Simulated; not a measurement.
# Collinear magnetic orders of LiVO2, part 2 of 2

Does LiVO2 prefer parallel or opposed moments?

Plane-wave spin-polarised DFT; first run at PBEsol with U = 3.2 eV on V d; each input names its own settings.

So far, largest site moment (μB): step 2 (start 1: ferro +) 1.50; step 3 (order 2, typed as antiferro q=(1/2,1/2,1/2) +−) 1.50; step 4 (start 3: antiferro q=(0,0,1/2) +−) 1.43.

In doubt: couplings from runs with rigid moments are approximate, which bears on exchange couplings and what follows from them.

## Step 5: Run 4 (antiferro q=(0,1/2,1/2) +−)

Level of this step: PBEsol with U = 3.2 eV on V d; plane-wave spin-polarised DFT, collinear, default PAW files, self-consistent single point.

To compare like with like, the orbital state of the lowest run so far is carried over.

The cell is doubled to 8 atoms to hold this order.

This run holds the same structure in another cell (b 5.190 → 10.380 Å, c 10.380 → 9.984 Å, α 31.7 → 15.9°, β 31.7 → 27.8°).

input.yaml

```yaml
crystal:
  lattice:
    - [1.41865, 0.8190579594, 4.9244666667]
    - [-2.8373, 1.6381159188, 9.8489333334]
    - [-1.41865, -0.8190579594, 9.8489333334]
  atoms:
    - { symbol: Li, position: [0.0, 0.0, 0.0] }
    - { symbol: Li, position: [0.0, 0.5, 0.0] }
    - { symbol: V, position: [0.5, 0.0, 0.5], spin: 2.0 }
    - { symbol: V, position: [0.5, 0.5, 0.5], spin: -2.0 }
    - { symbol: O, position: [0.2418, 0.0, 0.2418] }
    - { symbol: O, position: [0.2418, 0.5, 0.2418] }
    - { symbol: O, position: [0.7582, 0.0, 0.7582] }
    - { symbol: O, position: [0.7582, 0.5, 0.7582] }
magnetization:
  spin_polarized: true
kpoints:
  mp_grid: { grid: [12, 6, 12] }
hamiltonian:
  xc: pbesol
  hubbard:
    occupation_matrices:
      a1_more:
        matrix:
          - [0.2008, 0.0, 0.1006, 0.1412, 0.0]
          - [0.0, 0.5712, 0.0, 0.0, 0.3459]
          - [0.1006, 0.0, 0.5378, 0.3192, 0.0]
          - [0.1412, 0.0, 0.3192, 0.6444, 0.0]
          - [0.0, 0.3459, 0.0, 0.0, 0.6734]
      a1_less:
        matrix:
          - [0.1222, 0.0, 0.0087, -0.0033, 0.0]
          - [0.0, 0.201, 0.0, 0.0, -0.0627]
          - [0.0087, 0.0, 0.1812, -0.0632, 0.0]
          - [-0.0033, 0.0, -0.0632, 0.14, 0.0]
          - [0.0, -0.0627, 0.0, 0.0, 0.1389]
    sites:
      - { site: 2, l: d, u_eff: 3.2, starting_ns: [{ spin: up, occupation_matrix: a1_more }, { spin: down, occupation_matrix: a1_less }] }
      - { site: 3, l: d, u_eff: 3.2, starting_ns: [{ spin: up, occupation_matrix: a1_less }, { spin: down, occupation_matrix: a1_more }] }
scf:
  occupations: { method: fermi_dirac, width: 0.05 }
  lower_state_search: "off"
checkpoint:
  write: ground.run
  compress: false
  write_wavefunctions: false
  write_every: 100000
```

On the command line:

```console
dft run input.yaml --threads 2 --pin off --max-ram 5120MiB --backend cpu --events-out ev --progress --plain --runs-dir out
```

Numbers of over 12 decimals in the logs are rounded to 6 here.

The log of the run:

```text
Warning: crystal.symmetry: narrowed to the stabiliser of the occupation matrices — unitary ops 4 → 2, anti-unitary 4 → 2; lowered by the specified shells (site 2, l: d), (site 3, l: d); largest admitted image defect 2.2e-16, smallest excluded 2.1e-1 — at a splitting's scale: the group the occupation matrices' own texture admits
[...]
Crystal: 8 atoms, lattice volume = 68.664 Å³
[...]
Free energy (F): -8423.299515 eV
[...]
Internal energy: -8423.299515 eV  (E = F + TS)
E sigma→0 (E₀):  -8423.299515 eV
Entropy (-TS):   -0.000000 eV (-0.000 meV/atom)
Fermi energy:    11.710639 eV
[...]
--- Specified on-site occupations, and those of the state reported ---
  electrons in the specified blocks: 6.8218 specified, 6.8217 found
[...]
Occupation matrices written to <dir>
[key lines of the parts left out:]
SCF converged after 21 iterations
Magnetization: 0.0000 μB (28.0000 up, 28.0000 down)
```

Run time: 69 s. Hardware: 2 threads of Arm Neoverse V2, shared host; peak memory 1.7 GiB; 2.3 min of CPU time.

The run ends antiferromagnetic, with moments up to 1.43 μB, 16.1 meV an atom below the first run in free energy.

## Step 6: Order 5, typed as antiferro q=(0,0,1/2) +−

The same order again, its shells started from the orbital state of the lowest run.

input.yaml

```yaml
crystal:
  lattice:
    - [1.41865, 0.8190579594, 4.9244666667]
    - [-1.41865, 0.8190579594, 4.9244666667]
    - [0.0, -3.2762318376, 9.8489333334]
  atoms:
    - { symbol: Li, position: [0.0, 0.0, 0.0] }
    - { symbol: Li, position: [0.0, 0.0, 0.5] }
    - { symbol: V, position: [0.5, 0.5, 0.25], spin: 2.0 }
    - { symbol: V, position: [0.5, 0.5, 0.75], spin: -2.0 }
    - { symbol: O, position: [0.2418, 0.2418, 0.1209] }
    - { symbol: O, position: [0.2418, 0.2418, 0.6209] }
    - { symbol: O, position: [0.7582, 0.7582, 0.3791] }
    - { symbol: O, position: [0.7582, 0.7582, 0.8791] }
magnetization:
  spin_polarized: true
kpoints:
  mp_grid: { grid: [12, 12, 6] }
hamiltonian:
  xc: pbesol
  hubbard:
    occupation_matrices:
      a1_more:
        matrix:
          - [0.2009, -0.0871, -0.0502, -0.0704, -0.1221]
          - [-0.0871, 0.5462, -0.0145, -0.0115, 0.3259]
          - [-0.0502, -0.0145, 0.5629, 0.3392, -0.0115]
          - [-0.0704, -0.0115, 0.3392, 0.6662, -0.0125]
          - [-0.1221, 0.3259, -0.0115, -0.0125, 0.6516]
      a1_less:
        matrix:
          - [0.122, -0.0075, -0.0043, 0.0016, 0.0028]
          - [-0.0075, 0.1862, -0.0086, -0.0002, -0.0631]
          - [-0.0043, -0.0086, 0.1961, -0.0628, -0.0002]
          - [0.0016, -0.0002, -0.0628, 0.1391, 0.0005]
          - [0.0028, -0.0631, -0.0002, 0.0005, 0.1397]
    sites:
      - { site: 2, l: d, u_eff: 3.2, starting_ns: [{ spin: up, occupation_matrix: a1_more }, { spin: down, occupation_matrix: a1_less }] }
      - { site: 3, l: d, u_eff: 3.2, starting_ns: [{ spin: up, occupation_matrix: a1_less }, { spin: down, occupation_matrix: a1_more }] }
scf:
  occupations: { method: fermi_dirac, width: 0.05 }
  lower_state_search: "off"
checkpoint:
  write: ground.run
  compress: false
  write_wavefunctions: false
  write_every: 100000
```

The log of the run:

```text
[...]
Crystal: 8 atoms, lattice volume = 68.664 Å³
Basis set: ecut = 420 eV, 1341 PW (Γ), FFT grids on a1−a2, a2, −a1−a2+a3
Bands: 38, of which v1, the nominal top of the filled ones, is band 28 counted from 1 (27 counted from 0)
Symmetry: 2 space group operations
k-points: 436 of 864
[...]
Starting moments: Σ|m| = 4 μB on 2 of 8 sites
[...]
Free energy (F): -8423.299337 eV
[...]
Internal energy: -8423.299337 eV  (E = F + TS)
E sigma→0 (E₀):  -8423.299337 eV
Entropy (-TS):   -0.000000 eV (-0.000 meV/atom)
Fermi energy:    11.714156 eV
[...]
--- Specified on-site occupations, and those of the state reported ---
  electrons in the specified blocks: 6.8218 specified, 6.8217 found
[...]
Occupation matrices written to <dir>
[key lines of the parts left out:]
SCF converged after 21 iterations
Magnetization: 0.0000 μB (28.0000 up, 28.0000 down)
```

It took 67 s on 2 threads; peak memory 1.7 GiB.

The run ends antiferromagnetic, with moments up to 1.43 μB, 16.1 meV an atom below the first run in free energy.

It ends on the same state as the earlier run of this order.

## Step 7: Order 6, typed as antiferro q=(1/2,1/2,1/2) +−

An open shell under U can end in several orbital states, so this order is run again from the occupation matrices of the lowest run so far.

input.yaml, the sections that differ from step 6:

```yaml
crystal:
  lattice:
    - [2.8373, 1.6381159188, 9.8489333334]
    - [0.0, 1.6381159188, 9.8489333334]
    - [1.41865, -0.8190579594, 9.8489333334]
  atoms:
    - { symbol: Li, position: [0.0, 0.0, 0.0] }
    - { symbol: Li, position: [0.5, 0.0, 0.0] }
    - { symbol: V, position: [0.75, 0.5, 0.5], spin: 2.0 }
    - { symbol: V, position: [0.25, 0.5, 0.5], spin: -2.0 }
    - { symbol: O, position: [0.8791, 0.2418, 0.2418] }
    - { symbol: O, position: [0.3791, 0.2418, 0.2418] }
    - { symbol: O, position: [0.6209, 0.7582, 0.7582] }
    - { symbol: O, position: [0.1209, 0.7582, 0.7582] }
kpoints:
  mp_grid: { grid: [6, 12, 12] }
# magnetization, hamiltonian, scf, checkpoint: as in step 6
```

The log of the run:

```text
[...]
Crystal: 8 atoms, lattice volume = 68.664 Å³
Basis set: ecut = 420 eV, 1353 PW (Γ), FFT grids on a1−a3, a2−a3, a3
Bands: 38, of which v1, the nominal top of the filled ones, is band 28 counted from 1 (27 counted from 0)
Symmetry: 2 space group operations
k-points: 436 of 864
[...]
Starting moments: Σ|m| = 4 μB on 2 of 8 sites
[...]
Free energy (F): -8423.173025 eV
[...]
Internal energy: -8423.173024 eV  (E = F + TS)
E sigma→0 (E₀):  -8423.173024 eV
Entropy (-TS):   -0.000000 eV (-0.000 meV/atom)
Fermi energy:    11.962182 eV
[...]
--- Specified on-site occupations, and those of the state reported ---
  electrons in the specified blocks: 6.8218 specified, 6.8232 found
[...]
Occupation matrices written to <dir>
[key lines of the parts left out:]
SCF converged after 16 iterations
Magnetization: 0.0000 μB (28.0000 up, 28.0000 down)
```

Run time: 58 s. Hardware: 2 threads; peak memory 1.7 GiB.

The run ends antiferromagnetic, with moments up to 1.50 μB, 0.290 meV an atom below the first run in free energy.

It ends on the same state as the earlier run of this order.

## Step 8: Start 7: ferro +

An open shell under U can end in several orbital states, so this order is run again from the occupation matrices of the lowest run so far.

input.yaml

```yaml
crystal:
  lattice:
    - [1.41865, 0.8190579594, 4.9244666667]
    - [-1.41865, 0.8190579594, 4.9244666667]
    - [0.0, -1.6381159188, 4.9244666667]
  atoms:
    - { symbol: Li, position: [0.0, 0.0, 0.0] }
    - { symbol: V, position: [0.5, 0.5, 0.5], spin: 2.0 }
    - { symbol: O, position: [0.2418, 0.2418, 0.2418] }
    - { symbol: O, position: [0.7582, 0.7582, 0.7582] }
magnetization:
  spin_polarized: true
kpoints:
  mp_grid: { grid: [12, 12, 12] }
hamiltonian:
  xc: pbesol
  hubbard:
    occupation_matrices:
      a1_more:
        matrix:
          - [0.2009, -0.0871, -0.0502, -0.0704, -0.1221]
          - [-0.0871, 0.5462, -0.0145, -0.0115, 0.3259]
          - [-0.0502, -0.0145, 0.5629, 0.3392, -0.0115]
          - [-0.0704, -0.0115, 0.3392, 0.6662, -0.0125]
          - [-0.1221, 0.3259, -0.0115, -0.0125, 0.6516]
      a1_less:
        matrix:
          - [0.122, -0.0075, -0.0043, 0.0016, 0.0028]
          - [-0.0075, 0.1862, -0.0086, -0.0002, -0.0631]
          - [-0.0043, -0.0086, 0.1961, -0.0628, -0.0002]
          - [0.0016, -0.0002, -0.0628, 0.1391, 0.0005]
          - [0.0028, -0.0631, -0.0002, 0.0005, 0.1397]
    sites:
      - { site: 1, l: d, u_eff: 3.2, starting_ns: [{ spin: up, occupation_matrix: a1_more }, { spin: down, occupation_matrix: a1_less }] }
scf:
  occupations: { method: fermi_dirac, width: 0.05 }
  lower_state_search: "off"
checkpoint:
  write: ground.run
  compress: false
  write_wavefunctions: false
  write_every: 100000
```

The log of the run:

```text
[...]
Crystal: 4 atoms, lattice volume = 34.332 Å³
Basis set: ecut = 420 eV, 671 PW (Γ), FFT grids on a1−a3, a2−a3, a3
Bands: 19, of which v1, the nominal top of the filled ones, is band 14 counted from 1 (13 counted from 0)
Symmetry: 2 space group operations
k-points: 868 of 1728
[...]
Starting moments: Σ|m| = 2 μB on 1 of 4 sites
[...]
Free energy (F): -4211.585351 eV
[...]
Internal energy: -4211.585351 eV  (E = F + TS)
E sigma→0 (E₀):  -4211.585351 eV
Entropy (-TS):   -0.000000 eV (-0.000 meV/atom)
Fermi energy:    11.959952 eV
[...]
--- Specified on-site occupations, and those of the state reported ---
  electrons in the specified blocks: 3.4109 specified, 3.4113 found
[...]
Occupation matrices written to <dir>
[key lines of the parts left out:]
SCF converged after 18 iterations
Magnetization: 2.0000 μB (15.0000 up, 13.0000 down)
```

Elapsed: 54 s, on 2 threads; peak memory 1.2 GiB; 1.8 min of CPU time.

The run ends ferromagnetic, with moments up to 1.50 μB.

It ends on the same state as the earlier run of this order.

## Step 9: Energies of the orders

Lowest of the starts tried; no proof of the ground state. Ranking, by row:

| typed order | final state | order kept | energy over the lowest (meV an atom) | energy (meV a magnetic atom) | largest moment (μB) | net moment (μB a cell) | atoms |
| --- | --- | --- | --- | --- | --- | --- | --- |
| antiferro q=(0,1/2,1/2) +- | antiferromagnetic | yes | 0 | 0 | 1.431 | 0 | 8 |
| antiferro q=(0,0,1/2) +- | antiferromagnetic | yes | 0.022 | 0.089 | 1.431 | 0 | 8 |
| antiferro q=(1/2,1/2,1/2) +- | antiferromagnetic | yes | 15.81 | 63.24 | 1.498 | 0 | 8 |
| ferro + | ferromagnetic | yes | 16.1 | 64.41 | 1.499 | 2 | 4 |

## Step 10: Check by the couplings

Couplings from a run on the lowest state (rigid moments), the nearest shells, then any above a tenth of the largest J:

| pair | distance (Å) | mean J (meV) | range within the shell (meV) |
| --- | --- | --- | --- |
| V–V | 2.84 | -4.88 | 12 |
| V–V | 4.91 | -0.360 | 0.27 |
| V–V | 5.19 | -0.0439 | 0.028 |
| V–V | 5.67 | -0.503 | 0.67 |
| V–V | 5.91 | -0.0205 | 0.0058 |
| V–V | 6.56 | -0.00584 | 0 |
| V–V | 7.51 | 0.00981 | 0.051 |
| V–V | 7.69 | -4.9e-4 | 0 |

With E = −Σ J e·e over ordered pairs, summed pair by pair out to 11.48 Å, the orders cost (meV a magnetic atom):

| typed order | self-consistent | from the couplings |
| --- | --- | --- |
| antiferro q=(0,1/2,1/2) +- | 0.0 | 0.0 |
| antiferro q=(0,0,1/2) +- | 0.1 | 48.1 |
| antiferro q=(1/2,1/2,1/2) +- | 63.2 | 73.6 |
| ferro + | 64.4 | 74.5 |

## Step 11: Summary of results

- lowest state found: antiferromagnetic (typed antiferro q=(0,1/2,1/2) +−)
- largest site moment in that state: 1.43 μB
- net moment a cell in that state: 0 μB
- next state: antiferromagnetic, 0.0891 meV a magnetic atom higher

Of the runs that finished, the antiferromagnetic state from the start «antiferro q=(0,1/2,1/2) +−» lies lowest, with moments up to 1.43 μB, 0.089 meV a magnetic atom below the next, another antiferromagnetic state. The two lowest states lie so close that the mesh, the functional or spin–orbit coupling could swap them. The moments on V change by no more than 5 % between the orders, so they keep their size. The couplings rank the orders as the self-consistent runs do; the largest miss is 48.0 meV, on an order at 0.0891 meV.

**Limits.** Only 4 distinct end states were reached, which is no proof of the ground state: further patterns and wavevectors are not in the ranking. The cell is a database entry; whether it is the phase that this substance takes at low temperature was not checked, so the results belong to this structure alone. The program's own search for lower states was off in the run that this rests on.

[Logs and program files are shortened in this print: banners, set-up blocks, solver, clock and traceback lines can be left out without a mark of their own.]

[Logs are printed without paths, hosts, clocks, repeated set-up lines and the standing remarks that a program may print on its own settings, such as how far it seeks lower states.]

[Hosts, paths, dates, database ids (printed as entryN), source tags and the programs' standing remarks are cut or masked in the printed files.]

[Where a cell is said to come from a database of computed structures, the database is the Materials Project.]
